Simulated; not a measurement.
## BaMn2As2: which magnetic order is lowest

Does BaMn2As2 prefer parallel or opposed moments?

Calculated with an electronic-structure code; PBEsol; plane-wave spin-polarised DFT, collinear, default PAW files, self-consistent single point.

The experiments to compare with:

For BaMn2As2, tetragonal ThCr2Si2-type (bulk crystal), “Pressure Induced Metallization of BaMn2As2” (2011, arxiv:1110.4969) quotes earlier work: moment (local ordered moment per Mn) about 3.88 μB [literature value quoted in the introduction, from another sample].

Report form: the programs' logs are mostly left out.

In doubt: couplings from runs with rigid moments are approximate, which bears on exchange couplings and what follows from them.

## (1) Starting point

The structure is tetragonal, space group I4/mmm (No. 139). Conventional cell: a = 4.264 Å, b = 4.264 Å, c = 13.381 Å, α = 90.00°, β = 90.00°, γ = 90.00°. Ba has 8 As at 3.54 Å nearest. Nearest to Mn lie 4 As at 2.61 Å. Nearest to As lie 4 Mn at 2.61 Å and 4 Ba at 3.54 Å. Farther neighbours are not listed.

## (2) Start 1: ferro ++

A self-consistent run from these starting moments shows which magnetic state they lead to.

All moments start parallel, the simplest order.

input.yaml

```yaml
crystal:
  lattice:
    - [-2.1318397545, 2.1318397545, 6.6904855244]
    - [2.1318397545, -2.1318397545, 6.6904855244]
    - [2.1318397545, 2.1318397545, -6.6904855244]
  atoms:
    - { symbol: Ba, position: [0.0, 0.0, 0.0] }
    - { symbol: Mn, position: [0.75, 0.25, 0.5], spin: 3.5 }
    - { symbol: Mn, position: [0.25, 0.75, 0.5], spin: 3.5 }
    - { symbol: As, position: [0.63807672, 0.63807672, 0.0] }
    - { symbol: As, position: [0.36192328, 0.36192328, 0.0] }
magnetization:
  spin_polarized: true
kpoints:
  mp_grid: { grid: [14, 14, 14] }
hamiltonian:
  xc: pbesol
scf:
  occupations: { method: fermi_dirac, width: 0.1 }
  lower_state_search: "off"
checkpoint:
  write: ground.run
  compress: false
  write_wavefunctions: false
  write_every: 100000
output:
  write_density: true
  write_potential: true
  elf: true
  volumetric_format: npy
```

Started as:

```sh
> dft run input.yaml --threads 4 --pin off --max-ram 8192MiB --backend cpu --events-out ev --progress --plain --runs-dir out
```

Wall time 68 s (4 threads of Arm Neoverse V1, shared host); peak memory 1.8 GiB; 4.3 min of CPU time.

Site moment by atom:

```tsv
atom	site moment (μB)
Ba1	0.05
Mn2	3.59
Mn3	3.59
As4	-0.06
As5	-0.06
```

The run ends ferromagnetic, with moments up to 3.59 μB.

Spin density in the ac plane of the conventional cell at fractional y = 0.000, with atoms of Ba and Mn and As within 0.2 Å of it.

Ten even steps from '0' (0.0 e/Å³) to '9' (5.1 e/Å³), each cell a mean:
```
00000000000000
00000000000000
00000000000000
00000000000000
00000011000000
00000279410000
00000156300000
00000000000000
00000000000000
00000000000000
00000000000000
00000000000000
00000000000000
00000000000000
00000000000000
00000000000000
00000011000000
00000279410000
00000156300000
00000000000000
00000000000000
00000000000000
00000000000000
00000000000000
```
Columns run along a (4.3 Å), rows up along c (13.4 Å), edges of the conventional cell, whose origin can differ from the input's. Atoms in or near the plane, at fractional coordinates: Ba at (0.00, 0.00), Mn at (0.50, 0.75), Mn at (0.50, 0.25), As at (0.00, 0.64), As at (0.00, 0.36).

Valence density in the ac plane of the conventional cell at fractional y = 0.000, with atoms of Ba and Mn and As within 0.2 Å of it. It is the smooth field of the valence electrons, not physical close to the nuclei.

Ten steps, logarithmic in the rise over the least value, from '0' (0 e/Å³) to '9' (26 e/Å³), each cell a mean:
```
33321000001333
32210000000123
00000000000000
00000000000000
00001244310000
00012689741000
11112578741111
65311122211236
98421000011369
65310000001246
11100000000011
00000000000000
00000000000000
22110000000112
86311000001257
97421000011368
43211244321224
11113689742111
00002578741000
00000122210000
00000000000000
11000000000011
33210000001233
23321000002332
```
Columns run along a (4.3 Å), rows up along c (13.4 Å), edges of the conventional cell, whose origin can differ from the input's. Atoms in or near the plane, at fractional coordinates: Ba at (0.00, 0.00), Mn at (0.50, 0.75), Mn at (0.50, 0.25), As at (0.00, 0.64), As at (0.00, 0.36).

ELF in the ac plane of the conventional cell at fractional y = 0.000, with atoms of Ba and Mn and As within 0.2 Å of it. It is the smooth field of the valence electrons, not physical close to the nuclei.

Values, 24 rows by 14 columns, each cell a mean:
```
0.31 0.56 0.83 0.78 0.43 0.10 0.04 0.04 0.05 0.22 0.62 0.83 0.74 0.40
0.80 0.77 0.66 0.40 0.15 0.06 0.08 0.09 0.07 0.08 0.25 0.53 0.73 0.79
0.29 0.23 0.15 0.09 0.09 0.13 0.16 0.17 0.15 0.11 0.08 0.11 0.19 0.27
0.07 0.08 0.11 0.14 0.16 0.17 0.16 0.16 0.17 0.17 0.16 0.13 0.10 0.08
0.18 0.18 0.18 0.16 0.16 0.22 0.33 0.37 0.29 0.18 0.15 0.17 0.18 0.18
0.35 0.33 0.26 0.16 0.22 0.50 0.75 0.81 0.65 0.36 0.16 0.20 0.30 0.34
0.54 0.54 0.49 0.31 0.22 0.42 0.65 0.71 0.56 0.30 0.22 0.40 0.53 0.54
0.39 0.49 0.60 0.57 0.38 0.23 0.23 0.24 0.22 0.27 0.48 0.61 0.57 0.44
0.22 0.32 0.58 0.67 0.60 0.39 0.21 0.18 0.28 0.50 0.65 0.65 0.47 0.23
0.47 0.57 0.68 0.70 0.61 0.38 0.20 0.16 0.27 0.50 0.67 0.70 0.64 0.51
0.67 0.66 0.64 0.55 0.38 0.19 0.09 0.07 0.12 0.27 0.47 0.60 0.66 0.66
0.32 0.31 0.27 0.20 0.12 0.06 0.04 0.03 0.05 0.09 0.16 0.24 0.29 0.32
0.44 0.43 0.38 0.29 0.18 0.09 0.04 0.04 0.06 0.12 0.23 0.34 0.40 0.44
0.67 0.69 0.69 0.64 0.47 0.26 0.12 0.10 0.17 0.35 0.56 0.67 0.69 0.68
0.35 0.47 0.64 0.69 0.63 0.41 0.22 0.18 0.29 0.52 0.67 0.68 0.58 0.39
0.23 0.34 0.58 0.65 0.56 0.34 0.19 0.16 0.24 0.44 0.62 0.64 0.48 0.25
0.48 0.55 0.60 0.50 0.30 0.24 0.33 0.37 0.29 0.24 0.39 0.57 0.58 0.51
0.50 0.49 0.41 0.24 0.23 0.49 0.75 0.81 0.65 0.35 0.19 0.32 0.47 0.50
0.28 0.27 0.22 0.15 0.20 0.43 0.65 0.71 0.57 0.31 0.15 0.18 0.25 0.28
0.14 0.15 0.17 0.17 0.16 0.18 0.23 0.24 0.20 0.16 0.16 0.17 0.16 0.15
0.07 0.07 0.08 0.12 0.15 0.17 0.17 0.17 0.17 0.16 0.13 0.10 0.08 0.07
0.49 0.41 0.27 0.13 0.08 0.10 0.14 0.15 0.12 0.09 0.09 0.18 0.33 0.46
0.75 0.80 0.77 0.55 0.23 0.07 0.06 0.07 0.06 0.11 0.37 0.68 0.81 0.78
0.14 0.41 0.80 0.81 0.50 0.12 0.03 0.03 0.05 0.26 0.68 0.85 0.67 0.23
```
Columns run along a (4.3 Å), rows up along c (13.4 Å), edges of the conventional cell, whose origin can differ from the input's. Atoms in or near the plane, at fractional coordinates: Ba at (0.00, 0.00), Mn at (0.50, 0.75), Mn at (0.50, 0.25), As at (0.00, 0.64), As at (0.00, 0.36).

## (3) Run 2 (antiferro +−)

Now an order with opposed moments, at the same cutoff and smearing.

input.yaml, the sections that differ from step 2:

```yaml
crystal:
  lattice:
    - [-2.1318397545, 2.1318397545, 6.6904855244]
    - [2.1318397545, -2.1318397545, 6.6904855244]
    - [2.1318397545, 2.1318397545, -6.6904855244]
  atoms:
    - { symbol: Ba, position: [0.0, 0.0, 0.0] }
    - { symbol: Mn, position: [0.75, 0.25, 0.5], spin: 3.5 }
    - { symbol: Mn, position: [0.25, 0.75, 0.5], spin: -3.5 }
    - { symbol: As, position: [0.63807672, 0.63807672, 0.0] }
    - { symbol: As, position: [0.36192328, 0.36192328, 0.0] }
# magnetization, kpoints, hamiltonian, scf, checkpoint: as in step 2
# output: removed
```

It took 2.1 min on 4 threads; peak memory 1.9 GiB.

Site moment by atom:

```tsv
atom	site moment (μB)
Ba1	0.00
Mn2	3.67
Mn3	-3.67
As4	0.00
As5	0.00
```

The run ends antiferromagnetic, with moments up to 3.67 μB, 139 meV an atom below the first run in free energy.

## (4) Run 3 (antiferro q=(0,1/2,0) +−+−)

Wavevectors q are in fractions of the reciprocal vectors of the first cell as typed.

This order needs a doubled cell of 10 atoms.

input.yaml, the sections that differ from step 3:

```yaml
crystal:
  lattice:
    - [-2.1318397545, 2.1318397545, 6.6904855244]
    - [4.263679509, -4.263679509, 13.3809710488]
    - [2.1318397545, 2.1318397545, -6.6904855244]
  atoms:
    - { symbol: Ba, position: [0.0, 0.0, 0.0] }
    - { symbol: Ba, position: [0.0, 0.5, 0.0] }
    - { symbol: Mn, position: [0.75, 0.125, 0.5], spin: 3.5 }
    - { symbol: Mn, position: [0.75, 0.625, 0.5], spin: -3.5 }
    - { symbol: Mn, position: [0.25, 0.375, 0.5], spin: 3.5 }
    - { symbol: Mn, position: [0.25, 0.875, 0.5], spin: -3.5 }
    - { symbol: As, position: [0.63807672, 0.31903836, 0.0] }
    - { symbol: As, position: [0.63807672, 0.81903836, 0.0] }
    - { symbol: As, position: [0.36192328, 0.18096164, 0.0] }
    - { symbol: As, position: [0.36192328, 0.68096164, 0.0] }
kpoints:
  mp_grid: { grid: [14, 7, 14] }
# magnetization, hamiltonian, scf, checkpoint: as in step 3
```

Run time: 3.8 min. Hardware: 4 threads; peak memory 6.7 GiB; 14 min of CPU time.

Site moment by atom:

```tsv
atom	site moment (μB)
Ba1	0.00
Ba2	0.00
Mn3	3.65
Mn4	-3.65
Mn5	3.65
Mn6	-3.65
As7	-0.01
As8	0.01
As9	-0.01
As10	0.01
```

The run ends antiferromagnetic, with moments up to 3.65 μB, 73.7 meV an atom below the first run in free energy.

## (5) Start 4: antiferro q=(0,0,1/2) +−+−

The density is converged from the given moments; the state reached depends on that start.

This order needs a doubled cell of 10 atoms.

This run holds the same structure in another cell (b 14.677 → 7.338 Å, c 7.338 → 14.677 Å).

input.yaml, the sections that differ from step 4:

```yaml
crystal:
  lattice:
    - [-2.1318397545, 2.1318397545, 6.6904855244]
    - [2.1318397545, -2.1318397545, 6.6904855244]
    - [4.263679509, 4.263679509, -13.3809710488]
  atoms:
    - { symbol: Ba, position: [0.0, 0.0, 0.0] }
    - { symbol: Ba, position: [0.0, 0.0, 0.5] }
    - { symbol: Mn, position: [0.75, 0.25, 0.25], spin: 3.5 }
    - { symbol: Mn, position: [0.75, 0.25, 0.75], spin: -3.5 }
    - { symbol: Mn, position: [0.25, 0.75, 0.25], spin: 3.5 }
    - { symbol: Mn, position: [0.25, 0.75, 0.75], spin: -3.5 }
    - { symbol: As, position: [0.63807672, 0.63807672, 0.0] }
    - { symbol: As, position: [0.63807672, 0.63807672, 0.5] }
    - { symbol: As, position: [0.36192328, 0.36192328, 0.0] }
    - { symbol: As, position: [0.36192328, 0.36192328, 0.5] }
kpoints:
  mp_grid: { grid: [14, 14, 7] }
# magnetization, hamiltonian, scf, checkpoint: as in step 4
```

Run time: 2.3 min. Hardware: 4 threads; peak memory 5 GiB; 8.6 min of CPU time.

The run ends antiferromagnetic, with moments up to 3.67 μB, 89.0 meV an atom below the first run in free energy.

## (6) Ranking

Lowest of the starts tried; no proof of the ground state. Ranking, by row:

```tsv
typed order	final state	order kept	energy over the lowest (meV an atom)	energy (meV a magnetic atom)	largest moment (μB)	net moment (μB a cell)	atoms
antiferro +-	antiferromagnetic	yes	0	0	3.671	0	5
antiferro q=(0,0,1/2) +-+-	antiferromagnetic	yes	50.08	125.2	3.672	0	10
antiferro q=(0,1/2,0) +-+-	antiferromagnetic	yes	65.32	163.3	3.649	0	10
ferro ++	ferromagnetic	yes	139	347.6	3.588	7.748	5
```

## (7) Against a Heisenberg model

Couplings from a run on the lowest state (rigid moments), the nearest shells, then any above a tenth of the largest J:

```tsv
pair	distance (Å)	mean J (meV)	range within the shell (meV)
Mn–Mn	3.01	-46.9	0
Mn–Mn	4.26	-14.7	0
Mn–Mn	6.03	1.10	0
Mn–Mn	6.69	-3.96	0
Mn–Mn	6.74	0.847	0
Mn–Mn	7.34	0.0378	0
Mn–Mn	7.93	-0.215	1.1
Mn–Mn	8.53	0.399	0
```

With E = −Σ J e·e over ordered pairs, summed pair by pair out to 11.25 Å, the orders cost (meV a magnetic atom):

```tsv
typed order	self-consistent	from the couplings
antiferro +-	0.0	0.0
antiferro q=(0,0,1/2) +-+-	125.2	75.3
antiferro q=(0,1/2,0) +-+-	163.3	142.9
ferro ++	347.6	375.4
```

## (8) Summary of results

- lowest state found: antiferromagnetic (typed antiferro +−)
- largest site moment in that state: 3.67 μB
- net moment a cell in that state: 0 μB
- next state: antiferromagnetic, 125 meV a magnetic atom higher

Of the runs that finished, the antiferromagnetic state from the start «antiferro +−» lies lowest, with moments up to 3.67 μB, 125 meV a magnetic atom below the next, another antiferromagnetic state. The moments on Mn change by no more than 3 % between the orders, so they keep their size. The couplings rank the orders as the self-consistent runs do; the largest miss is 49.9 meV, on an order at 125 meV.

What this leaves open: Only free energies at a smearing of 0.1 eV are compared; with states at the Fermi level the differences shift at zero width. Only 4 distinct end states were reached, which is no proof of the ground state: further patterns and wavevectors are not in the ranking. Computed site moments are spin alone, inside a sphere; measured ones hold the orbital part as well. The cell is a computed entry of a database, at its computed volume; whether it is the phase that this substance takes at low temperature was not checked, so the results belong to this structure alone. The program's own search for lower states was off in the run that this rests on.

Computed beside measured:

| quantity | measured | PBEsol |
| --- | --- | --- |
| moment (Mn) (μB) | 3.88 | 3.67 (-5.4 %) |

Measured values from arxiv:1110.4969 (2011).

Verdict: The moment is off by -5.4 %. No cell relaxation is part of this session.

[Logs and program files are shortened in this print: banners, set-up blocks, solver, clock and traceback lines can be left out without a mark of their own.]

[Logs are printed without paths, hosts, clocks, repeated set-up lines and the standing remarks that a program may print on its own settings, such as how far it seeks lower states.]

[Hosts, paths, dates, database ids (printed as entryN), source tags and the programs' standing remarks are cut or masked in the printed files.]

[Where a cell is said to come from a database of computed structures, the database is the Materials Project.]
